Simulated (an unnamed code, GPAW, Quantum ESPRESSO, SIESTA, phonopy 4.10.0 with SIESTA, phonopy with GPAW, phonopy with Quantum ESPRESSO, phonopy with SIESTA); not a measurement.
The system is CsI, space group Pm-3m.

The structure is cubic, space group Pm-3m (No. 221). Conventional cell: a = 4.414 Å, b = 4.414 Å, c = 4.414 Å, α = 90.00°, β = 90.00°, γ = 90.00°. Cs has 8 I at 3.82 Å nearest. Nearest to I lie 8 Cs at 3.82 Å. Farther neighbours and most contacts between anions are not listed.

```
Cs I
1.0
     4.41384    0.00000    0.00000
     0.00000    4.41384    0.00000
     0.00000    0.00000    4.41384
Cs I
1 1
Direct
  0.00000 0.00000 0.00000
  0.50000 0.50000 0.50000
```

Method: DFT LDA, numerical atomic orbitals (DZP), PseudoDojo norm-conserving pseudopotentials converted to PSML (phonopy 4.10.0 with SIESTA 5.4.2). Run with grid guard on, DZP basis, cutoff 800 Ry, orbital energy shift 0.005 Ry, smearing width 0.01 eV, 6×6×6 k-mesh, own relaxed cell on, 1×1×1 supercell, displacement 0.02 Å, n displaced cells 2.

No LO-TO term; unit eigenvectors of the mass-weighted matrix.

**Question.** Give the vibrational modes at Γ at this level of theory.

2 atoms give 6 modes, of which three are translations at zero and 3 are optical. In the optical mode the centre of mass rests, so I takes the share M(Cs)/(M(I) + M(Cs)) = 51 % of the kinetic energy. The highest mode in this list at Γ, 76.7 cm⁻¹, has its largest share on I (51 % of the kinetic energy).

Modes at Γ, with each element's share of the kinetic energy:

| mode | frequency (cm⁻¹) | symmetry | Cs % | I % |
| --- | --- | --- | --- | --- |
| 1 | 0.0 | T1u | 51 | 49 |
| 2 | 0.0 | T1u | 51 | 49 |
| 3 | 0.0 | T1u | 51 | 49 |
| 4 | 76.7 | T1u | 49 | 51 |
| 5 | 76.7 | T1u | 49 | 51 |
| 6 | 76.7 | T1u | 49 | 51 |

Displacements in mode 6 (76.7 cm⁻¹), the largest set to 1:
```
Cs1  0.00  0.00 -0.95
I2   0.00  0.00  1.00
```

Measured cost: 77 s on 4 threads of Arm Neoverse V1, shared host (SIESTA, forces on displaced supercells, LDA, CsI, 2 atoms, k-mesh 6×6×6, basis DZP, supercell 1×1×1).

[Host names and launcher messages were left out of these logs when they were recorded.]

[Logs are printed without paths, hosts, clocks, repeated set-up lines and the standing remarks that a program may print on its own settings, such as how far it seeks lower states.]

[Hosts, paths, dates, database ids (printed as entryN), source tags and the programs' standing remarks are cut or masked in the printed files.]

[This study's Quantum ESPRESSO runs used version 7.5.]
